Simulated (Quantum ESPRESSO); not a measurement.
# Angle-resolved view of monolayer GaS, part 2 of 8

How far below the vacuum do the levels of monolayer GaS lie, and where along the normal do they sit?

Quantum ESPRESSO 7.5; DFT, PBEsol, plane waves, ultrasoft GBRV pseudopotentials, scalar-relativistic (the session's first sound run).

So far. Step 2 (The crystal that the slab is cut from: self-consistent …): At this level the gap is 1.47 eV on the k-mesh of the self-consistent run, which can miss the band edges.

### Step 3. The crystal that the slab is cut from: levels for the DOS

The levels for the density of states are solved on the fixed potential, without another SCF cycle.

Input file nscf.in:

```
&control
  calculation = 'nscf'
  prefix = 'pes'
  outdir = './tmp'
  pseudo_dir = './pp'
  verbosity = 'high'
/
&system
  ibrav = 0
  nat = 8
  ntyp = 2
  ecutwfc = 40.0
  ecutrho = 200.0
  occupations = 'smearing'
  nbnd = 62
  smearing = 'fd'
  degauss = 0.00147
/
&electrons
  conv_thr = 4.8e-08
  mixing_beta = 0.5
  electron_maxstep = 120
  diago_full_acc = .true.
/
ATOMIC_SPECIES
Ga 69.7230 ga_pbesol_v1.4.uspp.F.UPF
S 32.0600 s_pbesol_v1.4.uspp.F.UPF
CELL_PARAMETERS angstrom
 3.585000000 0.000000000 0.000000000
 -1.792500000 3.104701073 0.000000000
 0.000000000 0.000000000 15.500000000
ATOMIC_POSITIONS crystal
Ga 0.666666667 0.333333333 0.830000000
Ga 0.333333333 0.666666667 0.330000000
Ga 0.666666667 0.333333333 0.670000000
Ga 0.333333333 0.666666667 0.170000000
S 0.666666667 0.333333333 0.400000000
S 0.333333333 0.666666667 0.900000000
S 0.666666667 0.333333333 0.100000000
S 0.333333333 0.666666667 0.600000000
K_POINTS automatic
12 12 4 0 0 0
```

Run with:

```console
OMP_NUM_THREADS=1 mpirun -n 4 pw.x -nk 4 -in nscf.in > nscf.out
```

Log:

```text
[banner, memory and clock lines left out]
Program PWSCF v.7.5 starts

          URL

     Atomic positions and unit cell read from directory:
     ./tmp/pes.save/

     Message from routine setup:
     using ibrav=0 with symmetry is DISCOURAGED, use correct ibrav instead

     G-vector sticks info

     bravais-lattice index     =            0
     lattice parameter (alat)  =       6.7747  a.u.
     unit-cell volume          =    1164.2259 (a.u.)^3
     number of atoms/cell      =            8
     number of atomic types    =            2
     number of electrons       =       100.00
     number of Kohn-Sham states=           62
     kinetic-energy cutoff     =      40.0000  Ry
     charge density cutoff     =     200.0000  Ry
     Exchange-correlation= SLA  PW   PSX  PSC
                           (   1   4  10   8   0   0   0)

     celldm(1)=   6.774668  celldm(2)=   0.000000  celldm(3)=   0.000000
     celldm(4)=   0.000000  celldm(5)=   0.000000  celldm(6)=   0.000000

     crystal axes: (cart. coord. in units of alat)
               a(1) = (   1.000000   0.000000   0.000000 )
               a(2) = (  -0.500000   0.866025   0.000000 )
               a(3) = (   0.000000   0.000000   4.323570 )

     reciprocal axes: (cart. coord. in units 2 pi/alat)
               b(1) = (  1.000000  0.577350 -0.000000 )
               b(2) = (  0.000000  1.154701  0.000000 )
               b(3) = (  0.000000 -0.000000  0.231290 )

     PseudoPot. # 1 for Ga read from file:
     ./pp/ga_pbesol_v1.4.uspp.F.UPF
     Pseudo is Ultrasoft + core correction, Zval = 19.0
     Generated by new atomic code, or converted to UPF format
     Using radial grid of  871 points,  6 beta functions with:
                l(1) =   0
                l(2) =   0
                l(3) =   1
                l(4) =   1
                l(5) =   2
                l(6) =   2
     Q(r) pseudized with  8 coefficients,  rinner =    1.250   1.250   1.250
                                                       1.250   1.250

     PseudoPot. # 2 for S  read from file:
     ./pp/s_pbesol_v1.4.uspp.F.UPF
     Pseudo is Ultrasoft + core correction, Zval =  6.0
     Generated by new atomic code, or converted to UPF format
     Using radial grid of  907 points,  6 beta functions with:
                l(1) =   0
                l(2) =   0
                l(3) =   1
                l(4) =   1
                l(5) =   2
                l(6) =   2
     Q(r) pseudized with  8 coefficients,  rinner =    1.300   1.300   1.300
                                                       1.300   1.300

     atomic species   valence    mass     pseudopotential
     Ga               19.00    69.72300     Ga( 1.00)
     S                 6.00    32.06000     S ( 1.00)

     24 Sym. Ops., with inversion, found (12 have fractional translation)

                                    s                        frac. trans.

      isym =  1     identity

 cryst.   s( 1) = (     1          0          0      )
                  (     0          1          0      )
                  (     0          0          1      )

 cart.    s( 1) = (  1.0000000  0.0000000  0.0000000 )
                  (  0.0000000  1.0000000  0.0000000 )
                  (  0.0000000  0.0000000  1.0000000 )

      isym =  2     180 deg rotation - cart. axis [0,0,1]

 cryst.   s( 2) = (    -1          0          0      )    f =(  0.0000000 )
                  (     0         -1          0      )       (  0.0000000 )
                  (     0          0          1      )       ( -0.5000000 )

 cart.    s( 2) = ( -1.0000000  0.0000000  0.0000000 )    f =(  0.0000000 )
                  (  0.0000000 -1.0000000  0.0000000 )       (  0.0000000 )
                  (  0.0000000  0.0000000  1.0000000 )       ( -2.1617852 )

      isym =  3     180 deg rotation - cart. axis [0,1,0]

 cryst.   s( 3) = (    -1          0          0      )    f =( -0.0000000 )
                  (     1          1          0      )       (  0.0000000 )
                  (     0          0         -1      )       (  0.5000000 )

 cart.    s( 3) = ( -1.0000000  0.0000000  0.0000000 )    f =( -0.0000000 )
                  (  0.0000000  1.0000000  0.0000000 )       (  0.0000000 )
                  (  0.0000000  0.0000000 -1.0000000 )       (  2.1617852 )

      isym =  4     180 deg rotation - cart. axis [1,0,0]

 cryst.   s( 4) = (     1          0          0      )
                  (    -1         -1          0      )
                  (     0          0         -1      )

 cart.    s( 4) = (  1.0000000  0.0000000  0.0000000 )
                  (  0.0000000 -1.0000000  0.0000000 )
                  (  0.0000000  0.0000000 -1.0000000 )

      isym =  5      60 deg rotation - cryst. axis [0,0,1]

 cryst.   s( 5) = (     1          1          0      )    f =( -0.0000000 )
                  (    -1          0          0      )       (  0.0000000 )
                  (     0          0          1      )       ( -0.5000000 )

 cart.    s( 5) = (  0.5000000 -0.8660254  0.0000000 )    f =( -0.0000000 )
                  (  0.8660254  0.5000000  0.0000000 )       (  0.0000000 )
                  (  0.0000000  0.0000000  1.0000000 )       ( -2.1617852 )

      isym =  6      60 deg rotation - cryst. axis [0,0,-1]

 cryst.   s( 6) = (     0         -1          0      )    f =( -0.0000000 )
                  (     1          1          0      )       (  0.0000000 )
                  (     0          0          1      )       ( -0.5000000 )

 cart.    s( 6) = (  0.5000000  0.8660254  0.0000000 )    f =( -0.0000000 )
                  ( -0.8660254  0.5000000  0.0000000 )       (  0.0000000 )
                  (  0.0000000  0.0000000  1.0000000 )       ( -2.1617852 )

      isym =  7     120 deg rotation - cryst. axis [0,0,1]

 cryst.   s( 7) = (     0          1          0      )
                  (    -1         -1          0      )
                  (     0          0          1      )

 cart.    s( 7) = ( -0.5000000 -0.8660254  0.0000000 )
                  (  0.8660254 -0.5000000  0.0000000 )
                  (  0.0000000  0.0000000  1.0000000 )

      isym =  8     120 deg rotation - cryst. axis [0,0,-1]

 cryst.   s( 8) = (    -1         -1          0      )
                  (     1          0          0      )
                  (     0          0          1      )

 cart.    s( 8) = ( -0.5000000  0.8660254  0.0000000 )
                  ( -0.8660254 -0.5000000  0.0000000 )
                  (  0.0000000  0.0000000  1.0000000 )

      isym =  9     180 deg rotation - cryst. axis [1,-1,0]

 cryst.   s( 9) = (     0         -1          0      )    f =(  0.0000000 )
[...]
5.2535   5.2535   5.3439   5.3439   5.3636   5.3636   5.3961   5.4575
     5.4575   6.8888   8.4242   9.1422   9.6008   9.8141  11.4640  11.4640
    11.5843  11.5843  12.5575  12.5575  12.7575  12.7575

     occupation numbers
     1.0000   1.0000   1.0000   1.0000   1.0000   1.0000   1.0000   1.0000
     1.0000   1.0000   1.0000   1.0000   1.0000   1.0000   1.0000   1.0000
     1.0000   1.0000   1.0000   1.0000   1.0000   1.0000   1.0000   1.0000
     1.0000   1.0000   1.0000   1.0000   1.0000   1.0000   1.0000   1.0000
     1.0000   1.0000   1.0000   1.0000   1.0000   1.0000   1.0000   1.0000
     1.0000   1.0000   1.0000   1.0000   1.0000   1.0000   1.0000   1.0000
     1.0000   1.0000   0.0000   0.0000   0.0000   0.0000   0.0000   0.0000
     0.0000   0.0000   0.0000   0.0000   0.0000   0.0000

          k = 0.0000 0.0000 0.0578 (  4955 PWs)   bands (ev):

   -87.2217 -87.2217 -87.2216 -87.2216 -87.2205 -87.2205 -87.2205 -87.2205
   -87.1838 -87.1837 -87.1713 -87.1713  -8.0312  -8.0273  -7.8939  -7.8939
[...]
11.5640  11.5640  12.5892  12.5892  12.7301  12.7301

     occupation numbers
[...]
0.0000   0.0000   0.0000   0.0000   0.0000   0.0000

          k = 0.0000 0.0000-0.1156 (  4954 PWs)   bands (ev):

[...]
11.5193  11.5193  12.6618  12.6618  12.6618  12.6618

     occupation numbers
[...]
0.0000   0.0000   0.0000   0.0000   0.0000   0.0000

          k = 0.0000 0.0962 0.0000 (  4969 PWs)   bands (ev):

[...]
11.6136  11.7183  12.2649  12.5380  12.7785  12.9754

     occupation numbers
[...]
0.0000   0.0000   0.0000   0.0000   0.0000   0.0000

          k = 0.0000 0.0962 0.0578 (  4955 PWs)   bands (ev):

[...]
11.6272  11.7009  12.3090  12.5011  12.8091  12.9479

     occupation numbers
[...]
0.0000   0.0000   0.0000   0.0000   0.0000   0.0000

          k = 0.0000 0.0962-0.1156 (  4944 PWs)   bands (ev):

[...]
11.6622  11.6622  12.4085  12.4085  12.8800  12.8800

     occupation numbers
[...]
0.0000   0.0000   0.0000   0.0000   0.0000   0.0000

          k = 0.0000 0.1925 0.0000 (  4942 PWs)   bands (ev):

[...]
11.7705  11.9482  11.9798  12.1723  13.2344  13.3633

     occupation numbers
[...]
0.0000   0.0000   0.0000   0.0000   0.0000   0.0000

          k = 0.0000 0.1925 0.0578 (  4951 PWs)   bands (ev):

[...]
11.8375  11.9526  11.9749  12.1182  13.3171  13.3856

     occupation numbers
[...]
0.0000   0.0000   0.0000   0.0000   0.0000   0.0000

          k = 0.0000 0.1925-0.1156 (  4956 PWs)   bands (ev):

[...]
occupation numbers
[...]
k = 0.0000 0.2887 0.0000 (  4966 PWs)   bands (ev):

[...]
occupation numbers
[...]
k = 0.0000 0.2887 0.0578 (  4977 PWs)   bands (ev):

[...]
occupation numbers
[...]
k = 0.0000 0.2887-0.1156 (  4994 PWs)   bands (ev):

[...]
occupation numbers
[...]
k = 0.0000 0.3849 0.0000 (  4980 PWs)   bands (ev):

[...]
occupation numbers
[...]
k = 0.0000 0.3849 0.0578 (  4984 PWs)   bands (ev):

[...]
occupation numbers
[...]
k = 0.0000 0.3849-0.1156 (  4972 PWs)   bands (ev):

[...]
occupation numbers
[...]
k = 0.0000 0.4811 0.0000 (  4988 PWs)   bands (ev):

[...]
occupation numbers
[...]
k = 0.0000 0.4811 0.0578 (  4992 PWs)   bands (ev):

[...]
k = 0.0000 0.4811-0.1156 (  5002 PWs)   bands (ev):

[...]
k = 0.0000-0.5774 0.0000 (  5018 PWs)   bands (ev):

[...]
k = 0.0000-0.5774 0.0578 (  5000 PWs)   bands (ev):

[...]
k = 0.0000-0.5774-0.1156 (  4976 PWs)   bands (ev):

[...]
k = 0.0833 0.1443 0.0000 (  4959 PWs)   bands (ev):

[...]
k = 0.0833 0.1443 0.0578 (  4950 PWs)   bands (ev):

[...]
k = 0.0833 0.1443-0.1156 (  4960 PWs)   bands (ev):

[...]
k = 0.0833 0.2406 0.0000 (  4963 PWs)   bands (ev):

[...]
k = 0.0833 0.2406 0.0578 (  4969 PWs)   bands (ev):

[...]
k = 0.0833 0.2406-0.1156 (  4972 PWs)   bands (ev):

[...]
k = 0.0833 0.3368-0.1156 (  4970 PWs)   bands (ev):

[...]
k = 0.0833 0.4330-0.1156 (  4970 PWs)   bands (ev):

[...]
k = 0.0833 0.5292-0.1156 (  4984 PWs)   bands (ev):

[...]
k = 0.1667 0.2887-0.1156 (  4970 PWs)   bands (ev):

[...]
k = 0.1667 0.3849-0.1156 (  4954 PWs)   bands (ev):

[...]
k = 0.1667 0.4811-0.1156 (  4974 PWs)   bands (ev):

[...]
k = 0.1667 0.5774 0.0000 (  4994 PWs)   bands (ev):

[...]
k = 0.1667 0.5774 0.0578 (  4987 PWs)   bands (ev):

[...]
k = 0.1667 0.5774-0.1156 (  4974 PWs)   bands (ev):

[...]
k = 0.2500 0.4330 0.0000 (  4953 PWs)   bands (ev):

[...]
k = 0.2500 0.4330 0.0578 (  4970 PWs)   bands (ev):

[...]
occupation numbers
[...]
k = 0.2500 0.4330-0.1156 (  4972 PWs)   bands (ev):

[...]
occupation numbers
[...]
k = 0.2500 0.5292 0.0000 (  4979 PWs)   bands (ev):

[...]
occupation numbers
[...]
k = 0.2500 0.5292 0.0578 (  4982 PWs)   bands (ev):

[...]
occupation numbers
[...]
k = 0.2500 0.5292-0.1156 (  4988 PWs)   bands (ev):

[...]
11.9542  11.9542  12.8169  12.8169  13.7418  13.7418

     occupation numbers
[...]
0.0000   0.0000   0.0000   0.0000   0.0000   0.0000

          k = 0.3333 0.5774 0.0000 (  4977 PWs)   bands (ev):

[...]
11.1775  12.4775  13.4340  13.4340  14.2397  14.2397

     occupation numbers
[...]
0.0000   0.0000   0.0000   0.0000   0.0000   0.0000

          k = 0.3333 0.5774 0.0578 (  4968 PWs)   bands (ev):

[...]
11.3603  12.2541  13.4317  13.4317  14.3147  14.3147

     occupation numbers
[...]
0.0000   0.0000   0.0000   0.0000   0.0000   0.0000

          k = 0.3333 0.5774-0.1156 (  5004 PWs)   bands (ev):

[...]
5.0438   5.0438   8.7894   8.7894   9.8862   9.8862  11.2187  11.2187
    11.7904  11.7904  13.4291  13.4291  14.5033  14.5033

     occupation numbers
     1.0000   1.0000   1.0000   1.0000   1.0000   1.0000   1.0000   1.0000
     1.0000   1.0000   1.0000   1.0000   1.0000   1.0000   1.0000   1.0000
     1.0000   1.0000   1.0000   1.0000   1.0000   1.0000   1.0000   1.0000
     1.0000   1.0000   1.0000   1.0000   1.0000   1.0000   1.0000   1.0000
     1.0000   1.0000   1.0000   1.0000   1.0000   1.0000   1.0000   1.0000
     1.0000   1.0000   1.0000   1.0000   1.0000   1.0000   1.0000   1.0000
     1.0000   1.0000   0.0000   0.0000   0.0000   0.0000   0.0000   0.0000
     0.0000   0.0000   0.0000   0.0000   0.0000   0.0000

     the Fermi energy is     7.5226 ev
     (compare with:     7.6699 eV, computed in scf)

     XML data file, pseudopotentials, collected wavefunctions

                                        0.00s GPU  (     850 calls)
```

Wall time 61 s (4 MPI ranks of Intel Xeon 6975P-C (Granite Rapids), shared host); 4 min of CPU time.

This step gave:

- Fermi energy: 7.523 eV

[end of part 2 of 8]

[Logs are printed without paths, hosts, clocks, repeated set-up lines and the standing remarks that a program may print on its own settings, such as how far it seeks lower states.]

[Hosts, paths, dates, database ids (printed as entryN), source tags and the programs' standing remarks are cut or masked in the printed files.]

[Maps of the electrostatic potential energy from the unnamed code leave out the sawtooth potential of an applied field or a dipole correction, so their vacuum need not be flat; work functions include it.]
